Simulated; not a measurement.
# Preparing GaN (F-43m) as a host crystal, part 2 of 2

Before any defect goes in: GaN (F-43m) at rest, and how it screens a charge.

Plane-wave PAW DFT, r2SCAN; relaxation of the host's cell and atoms; PAW set soft_1 (the session's first sound run).

So far, mean electronic dielectric tensor: step 3 (dielectric tensors of the host) 6.00.

### Step 5. Defect free supercell at the zone centre

Level of this step: plane-wave PAW DFT, r2SCAN; single point of the defect-free host, a test of the k-point sampling; PAW set soft_1.

The supercell is run at the zone centre, to see how far that sampling misses the dense mesh.

System of this step: GaN (F-43m). The cell holds 54 atoms: 27 Ga and 27 N. Cell: a = 9.542 Å, b = 9.542 Å, c = 9.542 Å, α = 60.0°, β = 60.0°, γ = 60.0°.

File pristine.sampling_gamma/input.yaml:

```yaml
crystal:
  lattice:
    - [0.0, 6.7472908487, 6.7472908487]
    - [6.7472908487, 0.0, 6.7472908487]
    - [6.7472908487, 6.7472908487, 0.0]
  atoms:
    - { symbol: Ga, position: [0.0, 0.0, 0.0] }
    - { symbol: "N", position: [0.0833333333, 0.0833333333, 0.0833333333] }
    - { symbol: Ga, position: [0.0, 0.0, 0.3333333333] }
    - { symbol: "N", position: [0.0833333333, 0.0833333333, 0.4166666667] }
    - { symbol: Ga, position: [0.0, 0.0, 0.6666666667] }
    - { symbol: "N", position: [0.0833333333, 0.0833333333, 0.75] }
    - { symbol: Ga, position: [0.0, 0.3333333333, 0.0] }
    - { symbol: "N", position: [0.0833333333, 0.4166666667, 0.0833333333] }
    - { symbol: Ga, position: [0.0, 0.3333333333, 0.3333333333] }
    - { symbol: "N", position: [0.0833333333, 0.4166666667, 0.4166666667] }
    - { symbol: Ga, position: [0.0, 0.3333333333, 0.6666666667] }
    - { symbol: "N", position: [0.0833333333, 0.4166666667, 0.75] }
    - { symbol: Ga, position: [0.0, 0.6666666667, 0.0] }
    - { symbol: "N", position: [0.0833333333, 0.75, 0.0833333333] }
    - { symbol: Ga, position: [0.0, 0.6666666667, 0.3333333333] }
    - { symbol: "N", position: [0.0833333333, 0.75, 0.4166666667] }
    - { symbol: Ga, position: [0.0, 0.6666666667, 0.6666666667] }
    - { symbol: "N", position: [0.0833333333, 0.75, 0.75] }
    - { symbol: Ga, position: [0.3333333333, 0.0, 0.0] }
    - { symbol: "N", position: [0.4166666667, 0.0833333333, 0.0833333333] }
    - { symbol: Ga, position: [0.3333333333, 0.0, 0.3333333333] }
    - { symbol: "N", position: [0.4166666667, 0.0833333333, 0.4166666667] }
    - { symbol: Ga, position: [0.3333333333, 0.0, 0.6666666667] }
    - { symbol: "N", position: [0.4166666667, 0.0833333333, 0.75] }
    - { symbol: Ga, position: [0.3333333333, 0.3333333333, 0.0] }
    - { symbol: "N", position: [0.4166666667, 0.4166666667, 0.0833333333] }
    - { symbol: Ga, position: [0.3333333333, 0.3333333333, 0.3333333333] }
    - { symbol: "N", position: [0.4166666667, 0.4166666667, 0.4166666667] }
    - { symbol: Ga, position: [0.3333333333, 0.3333333333, 0.6666666667] }
    - { symbol: "N", position: [0.4166666667, 0.4166666667, 0.75] }
    - { symbol: Ga, position: [0.3333333333, 0.6666666667, 0.0] }
    - { symbol: "N", position: [0.4166666667, 0.75, 0.0833333333] }
    - { symbol: Ga, position: [0.3333333333, 0.6666666667, 0.3333333333] }
    - { symbol: "N", position: [0.4166666667, 0.75, 0.4166666667] }
    - { symbol: Ga, position: [0.3333333333, 0.6666666667, 0.6666666667] }
    - { symbol: "N", position: [0.4166666667, 0.75, 0.75] }
    - { symbol: Ga, position: [0.6666666667, 0.0, 0.0] }
    - { symbol: "N", position: [0.75, 0.0833333333, 0.0833333333] }
    - { symbol: Ga, position: [0.6666666667, 0.0, 0.3333333333] }
    - { symbol: "N", position: [0.75, 0.0833333333, 0.4166666667] }
    - { symbol: Ga, position: [0.6666666667, 0.0, 0.6666666667] }
    - { symbol: "N", position: [0.75, 0.0833333333, 0.75] }
    - { symbol: Ga, position: [0.6666666667, 0.3333333333, 0.0] }
    - { symbol: "N", position: [0.75, 0.4166666667, 0.0833333333] }
    - { symbol: Ga, position: [0.6666666667, 0.3333333333, 0.3333333333] }
    - { symbol: "N", position: [0.75, 0.4166666667, 0.4166666667] }
    - { symbol: Ga, position: [0.6666666667, 0.3333333333, 0.6666666667] }
    - { symbol: "N", position: [0.75, 0.4166666667, 0.75] }
    - { symbol: Ga, position: [0.6666666667, 0.6666666667, 0.0] }
    - { symbol: "N", position: [0.75, 0.75, 0.0833333333] }
    - { symbol: Ga, position: [0.6666666667, 0.6666666667, 0.3333333333] }
    - { symbol: "N", position: [0.75, 0.75, 0.4166666667] }
    - { symbol: Ga, position: [0.6666666667, 0.6666666667, 0.6666666667] }
    - { symbol: "N", position: [0.75, 0.75, 0.75] }
basis:
  ecutwfc: 500
  xc_grid: 2
hamiltonian:
  xc: r2scan
  pseudopotentials: { kind: paw, paw: { folder: soft_1 } }
kpoints:
  mp_grid: { grid: [1, 1, 1] }
scf:
  occupations: { method: fermi_dirac, width: 0.01 }
  max_iter: 100
  lower_state_search: "off"
checkpoint:
  write: "../pristine.sampling_gamma.run"
  compress: false
  write_wavefunctions: false
  write_every: 100000
```

Command:

```bash
$ dft run input.yaml --threads 32 --pin off --max-ram 84787MiB --backend cuda --events-out ev --progress --plain --runs-dir out --max-vram 78GiB
```

Numbers of over 12 decimals in the logs are rounded to 6 here.

The program printed:

```text
[...]
GPU FFT provider: cuFFT
GPU libraries: cuBLAS 13.8.1, cuFFT 12.4.0, cuSOLVER 12.3.2
[...]
Crystal: 54 atoms, lattice volume = 614.353 Å³
Basis set: ecut = 500 eV, 15593 PW (Γ), exchange–correlation on 144×144×144 points (8 copies of the dense FFT grid, shifted against one another)
Bands: 297, of which v1, the nominal top of the filled ones, is band 243 counted from 1 (242 counted from 0)
Symmetry: 648 space group operations
[...]
k-points: 1
[...]
GPU buffer pool allocated for 373248 grid points (all kernels)
[...]
SCF iter   1: F=-112727.109717 eV  HF=-112769.737720 eV  |Δ(HF+E_count)|=         —  Δρ=1.21e-1  dr2=7.51e1  dr2_τ=8.78e0  Hψ=867
[...]
SCF iter   3: F=-112754.321215 eV  HF=-112754.503874 eV  |Δ(HF+E_count)|=    1.15e0  Δρ=1.87e-2  dr2=1.61e0  dr2_τ=1.01e-1  Hψ=342
automatic band count: iteration 3 solves 281 bands in place of 297: the levels show a gap, and the empty bands left out lie too high to hold charge; the band table lists the bands solved (type scf.n_extra_bands for more)
SCF iter   4: F=-112754.480083 eV  HF=-112754.457390 eV  |Δ(HF+E_count)|=   4.65e-2  Δρ=3.60e-3  dr2=4.91e-2  dr2_τ=2.58e-3  Hψ=342
[...]
SCF iter   9: F=-112754.489043 eV  HF=-112754.489043 eV  |Δ(HF+E_count)|=   1.21e-6  Δρ=3.75e-6  dr2=5.16e-8  dr2_τ=1.25e-9  Hψ=775
SCF 1 converged in 9 iterations: F = -112754.489043 eV  dr2 = 5.16e-8
[...]
SCF converged after 9 iterations
Free energy (F): -112754.489043 eV
[...]
Internal energy: -112754.489043 eV  (E = F + TS)
E sigma→0 (E₀):  -112754.489043 eV
Fermi energy:    10.656260 eV
[...]
```

Run time: 1.1 s. Hardware: 1 × NVIDIA GB200 with 32 threads of Arm Neoverse V2, shared host; peak memory 1 GiB; 2.7 s of CPU time.

### Step 6. Defect free supercell at the quarter point

The supercell is run at one point off the zone centre, to see how far that sampling misses the dense mesh.

pristine.sampling_quarter/input.yaml, as its differences from pristine.sampling_gamma/input.yaml of step 5:

```diff
@@ -67,3 +67,3 @@
 kpoints:
-  mp_grid: { grid: [1, 1, 1] }
+  mp_grid: { grid: [1, 1, 1], shift: [0.25, 0.25, 0.25] }
 scf:
@@ -73,3 +73,3 @@
 checkpoint:
-  write: "../pristine.sampling_gamma.run"
+  write: "../pristine.sampling_quarter.run"
   compress: false
```

The program printed:

```text
[...]
GPU FFT provider: cuFFT
GPU libraries: cuBLAS 13.8.1, cuFFT 12.4.0, cuSOLVER 12.3.2
[...]
Crystal: 54 atoms, lattice volume = 614.353 Å³
Basis set: ecut = 500 eV, 15593 PW (Γ), exchange–correlation on 144×144×144 points (8 copies of the dense FFT grid, shifted against one another)
Bands: 297, of which v1, the nominal top of the filled ones, is band 243 counted from 1 (242 counted from 0)
Symmetry: 162 space group operations
k-points: 1
[...]
GPU buffer pool allocated for 373248 grid points (all kernels)
[...]
SCF iter   1: F=-112733.044734 eV  HF=-112772.471901 eV  |Δ(HF+E_count)|=         —  Δρ=1.18e-1  dr2=7.03e1  dr2_τ=8.19e0  Hψ=936
[...]
SCF iter   9: F=-112758.556231 eV  HF=-112758.556231 eV  |Δ(HF+E_count)|=   1.26e-6  Δρ=4.00e-6  dr2=6.50e-8  dr2_τ=1.48e-9  Hψ=814
SCF 1 converged in 9 iterations: F = -112758.556231 eV  dr2 = 6.50e-8
[...]
SCF converged after 9 iterations
Free energy (F): -112758.556231 eV
[...]
Internal energy: -112758.556231 eV  (E = F + TS)
E sigma→0 (E₀):  -112758.556231 eV
Fermi energy:    10.877720 eV
[...]
```

It took 1.4 s on 1 × NVIDIA GB200 with 32 threads; peak memory 1.4 GiB.

### Step 7. Results

```json
{
  "primitive cell vectors, lengths": "3.181, 3.181, 3.181 Å",
  "electronic dielectric constant": "6.00",
  "static dielectric constant": "10.56",
  "gap on the k-mesh of the response run (PBEsol)": "1.70 eV",
  "energy an atom at the zone centre alone less that on the dense mesh": "0.142 eV",
  "energy an atom at one point at (¼, ¼, ¼) less that on the dense mesh": "0.067 eV"
}
```

What this shows: The k-mesh can miss the band edges, so this gap is an upper bound at this level. All at zero temperature.

[Logs are printed without paths, hosts, clocks, repeated set-up lines and the standing remarks that a program may print on its own settings, such as how far it seeks lower states.]

[Hosts, paths, dates, database ids (printed as entryN), source tags and the programs' standing remarks are cut or masked in the printed files.]

[Runs of the host that timed out are not shown.]

[For some hosts the program warned that the k-mesh of the response run may be too coarse for force constants and the static dielectric constant; such warnings are not always shown.]

[The program warned that the k-mesh of a response run behind this text may be too coarse: force constants, and the static dielectric constant and all else formed from them, are not shown converged.]
